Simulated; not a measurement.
# Sb_O (−1) in a 54-atom cell of SrO (Fm-3m), part 2 of 2

Wanted: the geometry of Sb_O at charge −1 in SrO (Fm-3m), and the states that it brings. We take a cell of 54 host atoms with 1 O taken out and 1 Sb put in.

Plane-wave PAW DFT, r2SCAN; relaxation and single points of a defect supercell at fixed charge in a uniform background.

So far: The structure; Geometry, r2SCAN.

### Step 3. Single point

Level of this step: plane-wave PAW DFT, r2SCAN; single point of a charged defect supercell on the structure relaxed with r2SCAN; PAW set soft_1.

The relaxed structure is kept and the sampling changed to a 2×2×2 shifted mesh. This run also reports how far each state near the gap is spread.

The sampling is now a 2×2×2 shifted mesh.

File qm1.point/input.yaml:

```yaml
crystal:
  checkpoint: "../qm1.relax.run"
  host: checkpoint
total_charge: -1
basis:
  ecutwfc: 500
  xc_grid: 2
hamiltonian:
  xc: r2scan
  pseudopotentials: { kind: paw, paw: { folder: soft_1 } }
kpoints:
  mp_grid: { grid: [2, 2, 2], shift: [0.5, 0.5, 0.5] }
scf:
  occupations: { method: fermi_dirac, width: 0.01 }
  max_iter: 60
output:
  forces: true
  eigenvalues: true
  charged_corrections:
    epsilon: 3.86
    static_epsilon: 21.43
    defect_position: [0.666667, 0.666667, 0.333333]
  eigenstates: { localisation: true }
  populations: true
  band_densities: [{ bands: [v1, v1] }, { bands: [c1, c1] }]
  write_density: true
  write_potential: true
  volumetric_format: npy
checkpoint:
  read: "../qm1.relax.run"
  write: "../qm1.point.run"
  compress: false
  write_wavefunctions: false
  write_every: 100000
```

Command:

```bash
$ dft run input.yaml --threads 4 --pin off --max-ram 15073MiB --backend cpu --events-out ev --progress --plain --runs-dir out
```

Numbers of over 12 decimals in the logs are rounded to 6 here.

The log of the run:

```text
[...]
crystal.checkpoint: the structure is that of <dir>, a `relax` run, at its step 6: its result, under r2scan at a charge of -1 e; 54 atoms read, 0 with a starting moment; crystal.structure_sha256 for this input is
[...]
Crystal: 54 atoms, lattice volume = 927.516 Å³
Basis set: ecut = 500 eV, 23505 PW (Γ), exchange–correlation on 160×160×160 points (8 copies of the dense FFT grid, shifted against one another)
Bands: 275, of which v1, the nominal top of the filled ones, is band 221 counted from 1 (220 counted from 0)
Symmetry: 1 space group operations
[...]
k-points: 4 of 8 (time reversal used)
[...]
Stability of the state it starts from, as read at its close in the unpolarized treatment: not read negative (Ritz values of 1 − χ₀K, real part plus size of imaginary part, from 1.0 to 1.1, by its mixing steps under no symmetry)
[...]
SCF iter   1: F=—  HF=-117344.823155 eV  |F-HF|=—  |Δ(HF+E_count)|=         —  Δρ=7.62e-4  dr2=6.33e-3  dr2_τ=2.83e-4  ethr=8.27e-7  ⟨swp⟩=12.8  Hψ=11811  notcnv=0  defer=13
eigensolver tolerance schedule calibrated: the retry pair's looser diagonalisation under-reported the residual by θ = 0.42 (0.12/decade); [...]
[...]
SCF iter   2: F=—  HF=-117344.821875 eV  |F-HF|=—  |Δ(HF+E_count)|=   1.28e-3  Δρ=3.70e-4  dr2=8.67e-4  dr2_τ=2.03e-4  ethr=8.27e-7  ⟨swp⟩=4.0  Hψ=2060  notcnv=0  defer=78
[...]
SCF iter   7: F=-117344.823508 eV  HF=-117344.823508 eV  |F-HF|=2.26e-9  |Δ(HF+E_count)|=   1.33e-8  Δρ=1.04e-6  dr2=8.04e-9  dr2_τ=1.09e-9  ethr=1.62e-11  ⟨swp⟩=20.5  Hψ=10740  notcnv=0
SCF 1 converged in 7 iterations: F = -117344.823508 eV  dr2 = 8.04e-9
[...]
SCF converged after 7 iterations
Free energy (F): -117344.823508 eV
[...]
Internal energy: -117344.823508 eV  (E = F + TS)
E sigma→0 (E₀):  -117344.823508 eV
Fermi energy:    10.769343 eV
[...]
--- Forces (eV/Å), atoms counted from 1 ---
  atom   1  Sr    -0.01821699    -0.02274064     0.01441690
  atom   2  O     -0.00706339    -0.01331171    -0.02284425
  [... 13 atoms left out ...]
  atom  16  O      0.00040128    -0.00411326     0.00085519
  [... 10 atoms left out ...]
  atom  27  Sr    -0.01331573    -0.01810719    -0.02470739
  [... 3 atoms left out ...]
  atom  31  Sr    -0.01450411    -0.02329381    -0.01913031
  [... 1 atom left out ...]
  atom  33  Sr     0.02109808     0.00949720     0.00290521
  [... 6 atoms left out ...]
  atom  40  O     -0.00257445     0.00067804     0.00123860
  [... 2 atoms left out ...]
  atom  43  Sr    -0.03180400    -0.01359132    -0.01318309
  [... 1 atom left out ...]
  atom  45  Sr     0.01531914     0.03592227     0.01166544
  [... 3 atoms left out ...]
  atom  49  Sr     0.00850716     0.01430850     0.03781074
  [... 2 atoms left out ...]
  atom  52  Sb     0.00109651    -0.00303186    -0.01000699
  [... 1 atom left out ...]
  atom  54  O      0.00003751    -0.00101090    -0.00172252
  max |Σ_I F_I| component: 9.94e-3 eV/Å
--- Charged-cell corrections in eV (Makov–Payne, q = -1.000 e, ε = 3.860 of the electrons, 21.430 with the ions) ---
[...]
E_corr1          = +0.552417  (monopole, q²α_M/2εL)
  F Makov-Payne    = n/a  (the rows are of the electrons' constant alone; dft place-levels tells what screens the charge)
[...]
--- Band table (eV) ---
[...]
[... further k-points left out ...]
--- Löwdin populations: 54 sites ---
  site symbol       q [e]
     0     Sr      8.3305
     1      O      7.3913
  [... 13 atoms left out ...]
    15      O      7.3769
  [... 10 atoms left out ...]
    26     Sr      8.3451
  [... 3 atoms left out ...]
    30     Sr      8.3451
  [... 1 atom left out ...]
    32     Sr      8.3451
  [... 6 atoms left out ...]
    39      O      7.3770
  [... 2 atoms left out ...]
    42     Sr      8.3451
  [... 1 atom left out ...]
    44     Sr      8.3451
  [... 3 atoms left out ...]
    48     Sr      8.3451
  [... 2 atoms left out ...]
    51     Sb     16.9697
  [... 1 atom left out ...]
    53      O      7.3768
  spilling = 0.018362 (of n_electrons = 442.000000)
--- Band densities, each state counted as filled ---
  window                                       electrons  max residual (eV)  cut levels
  bands: [v1, v1]                               2.000000             1.6e-9           1
  bands: [c1, c1]                               2.000000             3.6e-4           1
```

The job ended after 2.2 min (4 threads of Arm Neoverse V2, shared host; peak memory 5.8 GiB; 8.5 min of CPU time).

Under r2SCAN at a 2×2×2 shifted mesh the largest force component on this structure is 0.04 eV/Å.

States next to the filling edge at the first k-point, on the run's own zero (eigenstates.tsv). The participation number counts the atoms that a state is spread over, of 54; bands count from 0.

```csv
spin,band,energy (eV),occupation,participation,largest share on,share
both,215,7.594,2.00,22.6,O4,0.07
both,216,7.663,2.00,20.5,O6,0.07
both,217,7.664,2.00,20.5,O6,0.07
both,218,9.726,2.00,3.4,Sb52,0.53
both,219,9.788,2.00,3.3,Sb52,0.53
both,220,9.789,2.00,3.3,Sb52,0.53
both,221,11.928,0.00,47.1,Sr31,0.03
both,222,11.928,0.00,47.1,Sr27,0.04
both,223,12.123,0.00,47.8,Sb52,0.03
both,224,12.425,0.00,45.8,Sr27,0.04
both,225,12.425,0.00,45.8,Sr33,0.04
```

Under r2SCAN at the first k-point of a 2×2×2 shifted mesh, the highest filled state is spread over 3 of 54 atoms, and the lowest empty one, 2.14 eV above it, is spread over 47 of 54 atoms.

Valence electrons by atom (Löwdin), nearest atoms first, with the excess over far atoms of the same element, which can also hold differences between inequivalent host sites (the log counts sites from 0):

```csv
atom,distance from the centre (Å),electrons,excess
Sb52,0.00,16.970,-
Sr45,2.85,8.345,0.015
Sr49,2.85,8.345,0.015
Sr43,2.85,8.345,0.015
Sr33,2.85,8.345,0.015
Sr27,2.85,8.345,0.015
Sr31,2.85,8.345,0.015
O16,3.75,7.377,-0.006
```

Smooth density of the highest filled band in the ac plane at fractional y = 0.667, through the centre, with atoms of O and Sb within 0.45 Å of it.

Ten steps, logarithmic in the rise over the least value, from '0' (0.00 Å⁻³) to '9' (0.11 Å⁻³), each cell a mean:
```
5752000000000000001244200000013
3553100000000000000133100000000
0232100000000000000011100000000
0011100000000000000000000000000
0000011211000000000000000000000
0000012343100000000121100000000
0000001356300000000143200000000
0000000136653000001344200000000
0000000002674101100244100000000
0000000000243012332111100000000
0000000000000134555421000000000
0000000000002356777653100000000
0000000000012467899875310000000
0000000000002467999986531000000
2210000111210257898885554310011
4421000134541135687899566531024
4321000124332013456479888753113
1000000011100000134567899875310
0000000000000000002468999876420
0000000000000000001356888875420
0000000000000000000124566654210
0000000000000000000001344432011
4100000000000000000232012210146
6200000000000000000145200000157
```
Columns run along a (10.9 Å), rows up along c (10.9 Å). Atoms in or near the plane, at fractional coordinates: O at (0.01, 0.99), O at (0.01, 0.33), O at (0.00, 0.67), O at (0.33, 0.00), O at (0.32, 0.33), O at (0.32, 0.68), O at (0.67, 0.99), Sb at (0.67, 0.33), O at (0.67, 0.68).

Smooth density of the lowest empty band in the ac plane at fractional y = 0.667, through the centre, with atoms of O and Sb within 0.45 Å of it.

Values in units of 1e-3 Å⁻³, 13 rows by 16 columns, each cell a mean:
```
1.0 0.5 1.5 2.0 1.1 1.1 0.7 1.3 2.1 1.2 1.2 0.9 1.2 3.1 2.7 1.2
1.2 1.0 1.5 2.5 2.2 1.5 1.3 1.7 2.4 2.2 1.1 0.8 1.3 2.9 4.0 2.6
1.8 2.4 2.1 1.3 1.1 1.7 3.3 3.8 2.2 1.1 0.9 1.5 2.4 2.1 1.7 1.5
1.1 1.5 2.2 1.0 0.4 1.1 1.7 3.5 2.4 0.8 1.1 0.9 1.8 2.0 0.9 0.7
1.4 0.6 1.9 2.1 1.1 1.0 0.6 1.7 2.4 1.1 1.6 1.2 1.1 2.3 1.4 1.1
1.0 0.9 2.1 4.0 3.0 1.3 0.9 1.4 2.6 2.3 1.1 0.8 1.4 3.3 3.7 1.8
1.9 2.2 2.2 2.6 2.9 2.4 2.4 2.2 2.0 2.0 1.8 1.7 2.1 2.6 3.0 2.4
1.0 1.8 2.0 1.0 0.8 1.0 1.7 2.5 1.8 0.7 0.9 1.4 2.0 1.8 1.0 0.8
1.9 0.7 1.2 0.9 0.9 2.1 0.8 1.4 1.7 0.9 2.3 1.4 1.3 1.7 0.9 1.3
0.9 0.7 1.3 2.0 1.2 0.9 0.8 1.2 2.0 1.7 1.0 0.8 1.0 2.2 2.3 1.2
2.4 2.6 2.2 2.3 2.2 1.9 2.5 2.7 2.4 2.0 1.7 1.8 1.9 2.1 2.5 2.4
2.0 3.9 3.5 1.5 1.0 1.2 2.7 4.1 2.5 1.0 0.9 1.6 2.7 2.2 1.2 1.0
1.1 1.5 2.5 1.3 0.6 1.5 0.9 2.2 2.1 0.8 1.6 1.0 1.7 2.4 1.0 0.5
```
Columns run along a (10.9 Å), rows up along c (10.9 Å). Atoms in or near the plane, at fractional coordinates: O at (0.01, 0.99), O at (0.01, 0.33), O at (0.00, 0.67), O at (0.33, 0.00), O at (0.32, 0.33), O at (0.32, 0.68), O at (0.67, 0.99), Sb at (0.67, 0.33), O at (0.67, 0.68).

Electrostatic potential energy in the ac plane at fractional y = 0.667, through the centre, with atoms of O and Sb within 0.45 Å of it. With pseudopotentials it is smooth inside the atoms' cores, unlike the true potential.

Ten even steps from '0' (-27 eV) to '9' (13 eV), each cell a mean:
```
0049999994103999999500289999983
6469999999767999999974599998999
9999999899999999989999999998899
9999999999999999999999999999999
9999999999999889999999999999999
9999999988999889999889998999999
5899999941379999997214999999952
0289999950017999998200399999940
0169999994116999999831289999983
7689998999889999999998899999999
9999998899999999999999999998899
9999999999999999999999999999999
9999999999999999998899999999999
9999999999999999975457999999999
4799999952589999961001589999962
0179999940028999972000058999960
0049999983016999996100027999994
8679999999768999999731137999999
9999999899999999999987678999999
9999999999999999999999999999999
9988999999999889999999999999999
9998899999999889999999999999999
6899999962479999998558999999974
0289999960017999998101699999950
```
Columns run along a (10.9 Å; values clipped at the 3rd and 97th percentile), rows up along c (10.9 Å). Atoms in or near the plane, at fractional coordinates: O at (0.01, 0.99), O at (0.01, 0.33), O at (0.00, 0.67), O at (0.33, 0.00), O at (0.32, 0.33), O at (0.32, 0.68), O at (0.67, 0.99), Sb at (0.67, 0.33), O at (0.67, 0.68).

From the caveats of place-levels on the r2SCAN run of this state at a 2×2×2 shifted mesh, each cut to its opening words:

- charge −1: it parts from the run at its places by a charge that spreads by about 1.7 Å along one vector (1.5 Å or more is wide), by its potential at epsilon 3.86, taken [...]
- charge −1: its alignment with the host at atomic sites is doubtful: the cell is too small to show whether the defect's potential has decayed: take a larger one

### Step 4. Summary of results

* charge: −1
* total moment: none, the run has no spin polarisation
* energy gained in the first finished relaxation of this state as set up: 5.23 eV, from the randomly displaced start
* largest displacement from the ideal sites: 0.27 Å
* neighbours of Sb52: Sr 2.85, Sr 2.85, Sr 2.85, Sr 2.85, Sr 2.85, Sr 2.85 Å
* move of Sb52 off its site: 0.00 Å
* highest filled state at the first k-point: spread over 3 of 54 atoms
* lowest empty state at the first k-point: 2.14 eV above it, spread over 47 of 54 atoms

At charge −1 the cell relaxes by 5.23 eV from its start (a figure that depends in part on that start) in its first finished relaxation; after the last one (r2SCAN) atoms stand up to 0.27 Å from the ideal sites; at the first k-point the highest filled state is spread over 3 of 54 atoms and the lowest empty one lies 2.14 eV above it. place-levels (r2SCAN) holds charge −1 at 0 μB, and puts (0/−1) at 1.98 eV above the valence top, with a gap of 3.80 eV. The energy fell by 5.233 eV from the randomly displaced start; against the sites as typed, Sr27 ends farthest off, by 0.27 Å. Against a neutral run at the same places, place-levels reads the difference in charge as wide (1.74 Å where it is widest against the cell, wide from 1.55 Å); the carrier so read can be that of either run. Keep in mind: r2SCAN makes the gap too small and tends to spread out bound carriers; spin–orbit coupling, which can matter with heavy atoms, is left out.

[Logs are printed without paths, hosts, clocks, repeated set-up lines and the standing remarks that a program may print on its own settings, such as how far it seeks lower states.]

[Hosts, paths, dates, database ids (printed as entryN), source tags and the programs' standing remarks are cut or masked in the printed files.]

[A defect's name tells the site on which it was built; relaxed atoms can leave that site.]

[For some hosts the program warned that the k-mesh of the response run may be too coarse for force constants and the static dielectric constant; such warnings are not shown here.]
